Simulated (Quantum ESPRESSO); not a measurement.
## KCrF3: magnetism against biaxial strain

Wanted: the trend of the moments of KCrF3 with biaxial strain.

Main program and level: Quantum ESPRESSO 7.5; PBE; plane waves with GBRV 1.5 PBE potentials, no spin-orbit coupling.

### 1. Set-up

The structure is cubic, space group Pm-3m (No. 221). The conventional cell has a = 4.220 Å, b = 4.220 Å, c = 4.220 Å, α = 90.00°, β = 90.00°, γ = 90.00°. K has 12 F at 2.98 Å nearest. Nearest to Cr lie 6 F at 2.11 Å. Nearest to F lie 2 Cr at 2.11 Å and 4 K at 2.98 Å. Farther neighbours and most contacts between anions are not listed.

The cell comes from Materials Project 2023-11-01, a database of computed structures, and need not be the stable phase.

### 2. Biaxial 0.94, ferro +

Lengths in the Cartesian xy plane scale by the factor; z is kept. Atoms keep their fractional places. Seeded atoms are those given a starting moment.

The input, pw.in:

```
&CONTROL
  calculation = 'scf'
  prefix = 'pwscf'
  outdir = './tmp'
  pseudo_dir = './pseudo'
  disk_io = 'nowf'
  tprnfor = .true.
  tstress = .true.
/
&SYSTEM
  ibrav = 0
  celldm(1) = 8
  nat = 5
  ntyp = 3
  ecutwfc = 40
  ecutrho = 280
  nbnd = 33
  occupations = 'smearing'
  smearing = 'fd'
  degauss = 0.00734986
  nspin = 2
  starting_magnetization(1) = 0
  starting_magnetization(2) = 0.2143
  starting_magnetization(3) = 0
/
&ELECTRONS
  conv_thr = 1d-08
  electron_maxstep = 150
  mixing_beta = 0.3
/
ATOMIC_SPECIES
K      39.0983 k_pbe_v1.4.uspp.F.UPF
Cr     51.9961 cr_pbe_v1.5.uspp.F.UPF
F      18.9984 f_pbe_v1.4.uspp.F.UPF
CELL_PARAMETERS alat
   0.9369398753093    0.0000000000000    0.0000000000000
   0.0000000000000    0.9369398753093    0.0000000000000
   0.0000000000000    0.0000000000000    0.9967445482014
ATOMIC_POSITIONS crystal
K       0.5000000000    0.5000000000    0.5000000000
Cr      0.0000000000    0.0000000000    0.0000000000
F       0.5000000000    0.0000000000    0.0000000000
F       0.0000000000    0.0000000000    0.5000000000
F       0.0000000000    0.5000000000    0.0000000000
K_POINTS automatic
6 6 6 0 0 0
```

Started as:

```
$ OMP_NUM_THREADS=1 mpirun -n 2 pw.x -nk 2 -in pw.in > pw.out
```

What it wrote:

```text
Program PWSCF v.7.5 starts

     Message from routine setup:
     using ibrav=0 with symmetry is DISCOURAGED, use correct ibrav instead

     K-points division:     npool     =       2
     Subspace diagonalization in iterative solution of the eigenvalue problem:

     bravais-lattice index     =            0
     lattice parameter (alat)  =       8.0000  a.u.
     unit-cell volume          =     447.9992 (a.u.)^3
     number of atoms/cell      =            5
     number of atomic types    =            3
     number of electrons       =        44.00
     number of Kohn-Sham states=           33
     kinetic-energy cutoff     =      40.0000  Ry
     charge density cutoff     =     280.0000  Ry
     scf convergence threshold =      1.0E-08
     mixing beta               =       0.3000
     number of iterations used =            8  plain     mixing
     Exchange-correlation=  SLA  PW   PBX  PBC
                           (   1   4   3   4   0   0   0)

     celldm(1)=   8.000000  celldm(2)=   0.000000  celldm(3)=   0.000000
     celldm(4)=   0.000000  celldm(5)=   0.000000  celldm(6)=   0.000000

     crystal axes: (cart. coord. in units of alat)
               a(1) = (   0.936940   0.000000   0.000000 )
               a(2) = (   0.000000   0.936940   0.000000 )
               a(3) = (   0.000000   0.000000   0.996745 )

     reciprocal axes: (cart. coord. in units 2 pi/alat)
               b(1) = (  1.067304  0.000000  0.000000 )
               b(2) = (  0.000000  1.067304  0.000000 )
               b(3) = (  0.000000  0.000000  1.003266 )

     PseudoPot. # 1 for K  read from file:
     k_pbe_v1.4.uspp.F.UPF
     Pseudo is Ultrasoft + core correction, Zval =  9.0

     PseudoPot. # 2 for Cr read from file:
     cr_pbe_v1.5.uspp.F.UPF
     Pseudo is Ultrasoft + core correction, Zval = 14.0

     PseudoPot. # 3 for F  read from file:
     f_pbe_v1.4.uspp.F.UPF
     Pseudo is Ultrasoft, Zval =  7.0

     atomic species   valence    mass     pseudopotential
     K                 9.00    39.09830     K ( 1.00)
     Cr               14.00    51.99610     Cr( 1.00)
     F                 7.00    18.99840     F ( 1.00)

     Starting magnetic structure
     atomic species   magnetization
     K               0.000
     Cr              0.214
     F               0.000

     16 Sym. Ops., with inversion, found

   Cartesian axes

     site n.     atom                  positions (alat units)
         1        K      tau(   1) = (   0.4684699   0.4684699   0.4983723  )
         2        Cr     tau(   2) = (   0.0000000   0.0000000   0.0000000  )
         3        F      tau(   3) = (   0.4684699   0.0000000   0.0000000  )
         4        F      tau(   4) = (   0.0000000   0.0000000   0.4983723  )
         5        F      tau(   5) = (   0.0000000   0.4684699   0.0000000  )

     number of k points=    40  Fermi-Dirac smearing, width (Ry)=  0.0073
                       cart. coord. in units 2pi/alat
        k(    1) = (   0.0000000   0.0000000   0.0000000), wk =   0.0046296
        k(    2) = (   0.0000000   0.0000000   0.1672110), wk =   0.0092593
        k(    3) = (   0.0000000   0.0000000   0.3344220), wk =   0.0092593
        k(    4) = (   0.0000000   0.0000000  -0.5016330), wk =   0.0046296
        k(    5) = (   0.0000000   0.1778841   0.0000000), wk =   0.0185185
        [... 35 further k-points ...]

     Dense  grid:    35375 G-vectors     FFT dimensions: (  40,  40,  45)

     Smooth grid:    15285 G-vectors     FFT dimensions: (  32,  32,  36)

     Check: negative core charge=   -0.000004
     Generating pointlists ...
     new r_m :   0.2733 (alat units)  2.1863 (a.u.) for type    1
     new r_m :   0.1932 (alat units)  1.5460 (a.u.) for type    2
     new r_m :   0.1932 (alat units)  1.5460 (a.u.) for type    3

     Initial potential from superposition of free atoms

     starting charge      42.4966, renormalised to      44.0000

     negative rho (up, down):  1.256E-03 8.107E-04
     Starting wfcs are   30 randomized atomic wfcs +    3 random wfcs

     Self-consistent Calculation

     iteration #  1     ecut=    40.00 Ry     beta= 0.30
     Davidson diagonalization with overlap
     ethr =  1.00E-02,  avg # of iterations =  6.8

     Threshold (ethr) on eigenvalues was too large:
     Diagonalizing with lowered threshold

     Davidson diagonalization with overlap
     ethr =  3.82E-04,  avg # of iterations =  3.0

     negative rho (up, down):  6.412E-04 1.307E-03

     total energy              =    -378.74530575 Ry
     estimated scf accuracy    <       0.17392682 Ry

     total magnetization       =     3.96 Bohr mag/cell
     absolute magnetization    =     3.97 Bohr mag/cell

     iteration #  2     ecut=    40.00 Ry     beta= 0.30
     Davidson diagonalization with overlap
     ethr =  3.95E-04,  avg # of iterations =  2.9

     negative rho (up, down):  0.000E+00 1.975E-03

     total energy              =    -378.75033982 Ry
     estimated scf accuracy    <       0.05247937 Ry

     total magnetization       =     4.00 Bohr mag/cell
     absolute magnetization    =     4.02 Bohr mag/cell

     [... further iterations left out ...]

     iteration #  9     ecut=    40.00 Ry     beta= 0.30
     Davidson diagonalization with overlap
     ethr =  2.27E-10,  avg # of iterations =  4.0

     negative rho (up, down):  0.000E+00 4.977E-03

     total energy              =    -378.76073969 Ry
     estimated scf accuracy    <       0.00000016 Ry

     total magnetization       =     4.00 Bohr mag/cell
     absolute magnetization    =     4.04 Bohr mag/cell

     iteration # 10     ecut=    40.00 Ry     beta= 0.30
     Davidson diagonalization with overlap
     ethr =  2.27E-10,  avg # of iterations =  2.0

     negative rho (up, down):  0.000E+00 4.977E-03

     Magnetic moment per site  (integrated on atomic sphere of radius R)
     atom   1 (R=0.273)  charge=  7.5962  magn=  0.0036
     atom   2 (R=0.193)  charge= 11.0783  magn=  3.0959
     atom   3 (R=0.193)  charge=  6.5179  magn=  0.0406
     atom   4 (R=0.193)  charge=  6.4866  magn=  0.0337
     atom   5 (R=0.193)  charge=  6.5179  magn=  0.0406

     End of self-consistent calculation

     [... lines left out ...]
     the Fermi energy is    10.0268 ev

!    total energy              =    -378.76074004 Ry
     estimated scf accuracy    <          1.3E-09 Ry
     smearing contrib. (-TS)   =      -0.00220071 Ry
     internal energy E=F+TS    =    -378.75853933 Ry

     The total energy is F=E-TS. E is the sum of the following terms:
     one-electron contribution =    -197.63667305 Ry
     hartree contribution      =     120.96190047 Ry
     xc contribution           =     -60.18224065 Ry
     ewald contribution        =    -241.90152610 Ry

     total magnetization       =     4.00 Bohr mag/cell
     absolute magnetization    =     4.04 Bohr mag/cell

     convergence has been achieved in  10 iterations

     negative rho (up, down):  0.000E+00 4.977E-03

     Forces acting on atoms (cartesian axes, Ry/au):

     atom    1 type  1   force =     0.00000000    0.00000000    0.00000000
     atom    2 type  2   force =     0.00000000    0.00000000    0.00000000
     atom    3 type  3   force =     0.00000000    0.00000000    0.00000000
     atom    4 type  3   force =     0.00000000    0.00000000    0.00000000
     atom    5 type  3   force =     0.00000000    0.00000000    0.00000000

     Total force =     0.000000     Total SCF correction =     0.000000

     Computing stress (Cartesian axis) and pressure

     negative rho (up, down):  0.000E+00 4.977E-03
          total   stress  (Ry/bohr**3)                   (kbar)     P=       87.00
   0.00071527   0.00000000   0.00000000          105.22        0.00        0.00
   0.00000000   0.00071527   0.00000000            0.00      105.22        0.00
   0.00000000   0.00000000   0.00034372            0.00        0.00       50.56

=------------------------------------------------------------------------------=
   JOB DONE.
=------------------------------------------------------------------------------=
```

It took 40 s on 2 MPI ranks of Arm Neoverse V2, shared host; peak memory 0.31 GiB.

Spin moment in the atom's sphere by atom:

```csv
atom,spin moment in the atom's sphere (μB)
K1,0.00
Cr2,3.10
F3,0.04
F4,0.03
F5,0.04
```

Read from the output:

```
smearing term TS       : 0.02994 eV
pressure               : 8.700 GPa
magnetization          : 4 μB
absolute magnetization : 4.044 μB
final state            : ferromagnetic
```

### 3. Biaxial 0.94, no spin polarisation

pw.in, as its differences from that of step 2:

```diff
@@ -16,3 +16,3 @@
   ecutrho = 280
-  nbnd = 33
+  nbnd = 31
   occupations = 'smearing'
@@ -20,6 +20,2 @@
   degauss = 0.00734986
-  nspin = 2
-  starting_magnetization(1) = 0
-  starting_magnetization(2) = 0.2143
-  starting_magnetization(3) = 0
 /
```

What it wrote:

```text
     [... lines left out ...]
Program PWSCF v.7.5 starts
     [... lines left out ...]
     number of atoms/cell      =            5
     [... lines left out ...]
     number of electrons       =        44.00
     number of Kohn-Sham states=           31
     kinetic-energy cutoff     =      40.0000  Ry
     charge density cutoff     =     280.0000  Ry
     scf convergence threshold =      1.0E-08
     [... lines left out ...]
     16 Sym. Ops., with inversion, found
     [... lines left out ...]
     number of k points=    40  Fermi-Dirac smearing, width (Ry)=  0.0073
     [... lines left out ...]
     iteration # 10     ecut=    40.00 Ry     beta= 0.30
     [... lines left out ...]
     the Fermi energy is     9.5925 ev
!    total energy              =    -378.63006912 Ry
     estimated scf accuracy    <          7.0E-09 Ry
     smearing contrib. (-TS)   =      -0.01558582 Ry
     [... lines left out ...]
     convergence has been achieved in  10 iterations
     [... lines left out ...]
     Total force =     0.000000     Total SCF correction =     0.000000
     [... lines left out ...]
          total   stress  (Ry/bohr**3)                   (kbar)     P=        3.62
     [... lines left out ...]
```

It took 21 s on 2 MPI ranks; peak memory 0.2 GiB; 43 s of CPU time.

Read from the output:

```
smearing term TS : 0.2121 eV
pressure         : 0.3616 GPa
final state      : non-magnetic (no spin polarisation)
```

### 4. Biaxial 1.06, ferro +

pw.in, as its differences from that of step 3:

```diff
@@ -16,3 +16,3 @@
   ecutrho = 280
-  nbnd = 31
+  nbnd = 33
   occupations = 'smearing'
@@ -20,2 +20,6 @@
   degauss = 0.00734986
+  nspin = 2
+  starting_magnetization(1) = 0
+  starting_magnetization(2) = 0.2143
+  starting_magnetization(3) = 0
 /
@@ -31,4 +35,4 @@
 CELL_PARAMETERS alat
-   0.9369398753093    0.0000000000000    0.0000000000000
-   0.0000000000000    0.9369398753093    0.0000000000000
+   1.0565492210935    0.0000000000000    0.0000000000000
+   0.0000000000000    1.0565492210935    0.0000000000000
    0.0000000000000    0.0000000000000    0.9967445482014
```

What it wrote:

```text
     [... lines left out ...]
Program PWSCF v.7.5 starts
     [... lines left out ...]
     number of atoms/cell      =            5
     [... lines left out ...]
     number of electrons       =        44.00
     number of Kohn-Sham states=           33
     kinetic-energy cutoff     =      40.0000  Ry
     charge density cutoff     =     280.0000  Ry
     scf convergence threshold =      1.0E-08
     [... lines left out ...]
     16 Sym. Ops., with inversion, found
     [... lines left out ...]
     number of k points=    40  Fermi-Dirac smearing, width (Ry)=  0.0073
     [... lines left out ...]
     iteration # 11     ecut=    40.00 Ry     beta= 0.30
     [... lines left out ...]
     Magnetic moment per site  (integrated on atomic sphere of radius R)
     atom   1 (R=0.300)  charge=  7.7680  magn=  0.0018
     atom   2 (R=0.206)  charge= 11.2875  magn=  3.2594
     atom   3 (R=0.206)  charge=  6.6568  magn=  0.0112
     atom   4 (R=0.206)  charge=  6.6840  magn=  0.0198
     atom   5 (R=0.206)  charge=  6.6568  magn=  0.0112
     [... lines left out ...]
     the Fermi energy is     6.1118 ev
!    total energy              =    -378.75950346 Ry
     estimated scf accuracy    <          7.9E-10 Ry
     smearing contrib. (-TS)   =      -0.00283203 Ry
     [... lines left out ...]
     total magnetization       =     4.00 Bohr mag/cell
     absolute magnetization    =     4.08 Bohr mag/cell
     convergence has been achieved in  11 iterations
     [... lines left out ...]
     Total force =     0.000000     Total SCF correction =     0.000000
     [... lines left out ...]
          total   stress  (Ry/bohr**3)                   (kbar)     P=      -71.45
     [... lines left out ...]
```

Run time: 58 s. Hardware: 2 MPI ranks; peak memory 0.3 GiB.

This step gave:

```yaml
smearing_term_ts: 0.03853 eV
pressure: -7.145 GPa
magnetization: 4 μB
absolute_magnetization: 4.084 μB
final_state: ferromagnetic
largest_moment: 3.259 μB
```

### 5. A faulty input

As a test, an input with a fault in it is run.

pw.in, as its differences from that of step 4:

```diff
@@ -11,3 +11,2 @@
   ibrav = 0
-  celldm(1) = 8
   nat = 5
@@ -27,3 +26,3 @@
   conv_thr = 1d-08
-  electron_maxstep = 150
+  electron_maxstep = 100
   mixing_beta = 0.3
@@ -31,9 +30,9 @@
 ATOMIC_SPECIES
-K      39.0983 k_pbe_v1.4.uspp.F.UPF
+K      39.0983 missing.upf
 Cr     51.9961 cr_pbe_v1.5.uspp.F.UPF
 F      18.9984 f_pbe_v1.4.uspp.F.UPF
-CELL_PARAMETERS alat
-   1.0565492210935    0.0000000000000    0.0000000000000
-   0.0000000000000    1.0565492210935    0.0000000000000
-   0.0000000000000    0.0000000000000    0.9967445482014
+CELL_PARAMETERS angstrom
+   4.2196360000    0.0000000000    0.0000000000
+   0.0000000000    4.2196360000    0.0000000000
+   0.0000000000    0.0000000000    4.2196360000
 ATOMIC_POSITIONS crystal
```

What it wrote:

```text
     [... lines left out ...]
Program PWSCF v.7.5 starts
     Error in routine readpp (1):
     file ./pseudo/missing.upf not found
 %%%%%%%%%%%%%%%%%%%%%%%%%%%%%%%%%%%%%%%%%%%%%%%%%%%%%%%%%%%%%%%%%%%%%%%%%%%%%%
     stopping ...
```

Run time: 0.51 s. Hardware: 2 MPI ranks; peak memory 0.05 GiB.

The input was rejected at the start.

The program's message: “readpp (1): file ./pseudo/missing.upf not found”

The fault put into the input: a potential file that isn't there.

### 6. The series

The runs not shown differ from these in the moved quantity alone.

States, by row:

```csv
biaxial,ferro +,no spin polarisation
0.94,ferromagnetic,non-magnetic
0.96,ferromagnetic,non-magnetic
0.98,ferromagnetic,non-magnetic
1,ferromagnetic,non-magnetic
1.02,ferromagnetic,non-magnetic
1.04,ferromagnetic,non-magnetic
1.06,ferromagnetic,non-magnetic
```

Largest site moment, ferro + against biaxial:

```csv
biaxial (factor),"largest site moment, ferro + (μB)"
0.9400,3.10
0.9600,3.15
0.9800,3.20
1.0000,3.25
1.0200,3.25
1.0400,3.26
1.0600,3.26
```

Energy less that of the parallel start, no spin polarisation against biaxial:

```csv
biaxial (factor),"energy less that of the parallel start, no spin polarisation (meV a seeded atom)"
0.9400,1778
0.9600,1917
0.9800,2042
1.0000,2154
1.0200,2255
1.0400,2346
1.0600,2426
```

Energy over the lowest against biaxial; values in meV an atom:

```csv
biaxial (factor),ferro +,no spin polarisation
0.9400,47.7,403
0.9600,16.5,400
0.9800,1.67,410
1.0000,0,431
1.0200,8.98,460
1.0400,26.6,496
1.0600,51.1,536
```

### 7. Results

| Quantity | Value |
| --- | --- |
| moment, parallel start | 3.10 to 3.26 μB |
| states met from these starts | ferromagnetic |

What this shows: The moment of the parallel start goes from 3.10 μB at 0.94 to 3.26 μB at 1.06. The net moment of the cell goes from 4 to 4 μB. The radius of the spheres follows the nearest distance, so part of the change of the site moments is the spheres'. Only a parallel start was run beside the spinless one, so opposed or spiral orders, which may lie lower, are not probed. Energies are free energies at an electronic temperature of 1160 K, which lowers moments and differences where the moments are itinerant. No Hubbard term acts here. In such compounds local and semilocal functionals without one often delocalise the d electrons, and can shrink or lose moments and miss the size, sign and order of the couplings. The smearing term is large for its width, so states at the Fermi level are partly filled: at this level the cell is a metal or has a gap of a few widths at most. By charge balance Cr is d4; such ions mostly distort their surroundings (Jahn–Teller), and their compounds are mostly insulators, which a run without U in an unrelaxed cell can miss.

[Logs and program files are shortened in this print: banners, set-up blocks, solver, clock and traceback lines can be left out without a mark of their own.]

[Logs are printed without paths, hosts, clocks, repeated set-up lines and the standing remarks that a program may print on its own settings, such as how far it seeks lower states.]

[Hosts, paths, dates, database ids (printed as entryN), source tags and the programs' standing remarks are cut or masked in the printed files.]

[Where a cell is said to come from a database of computed structures, the database is the Materials Project.]
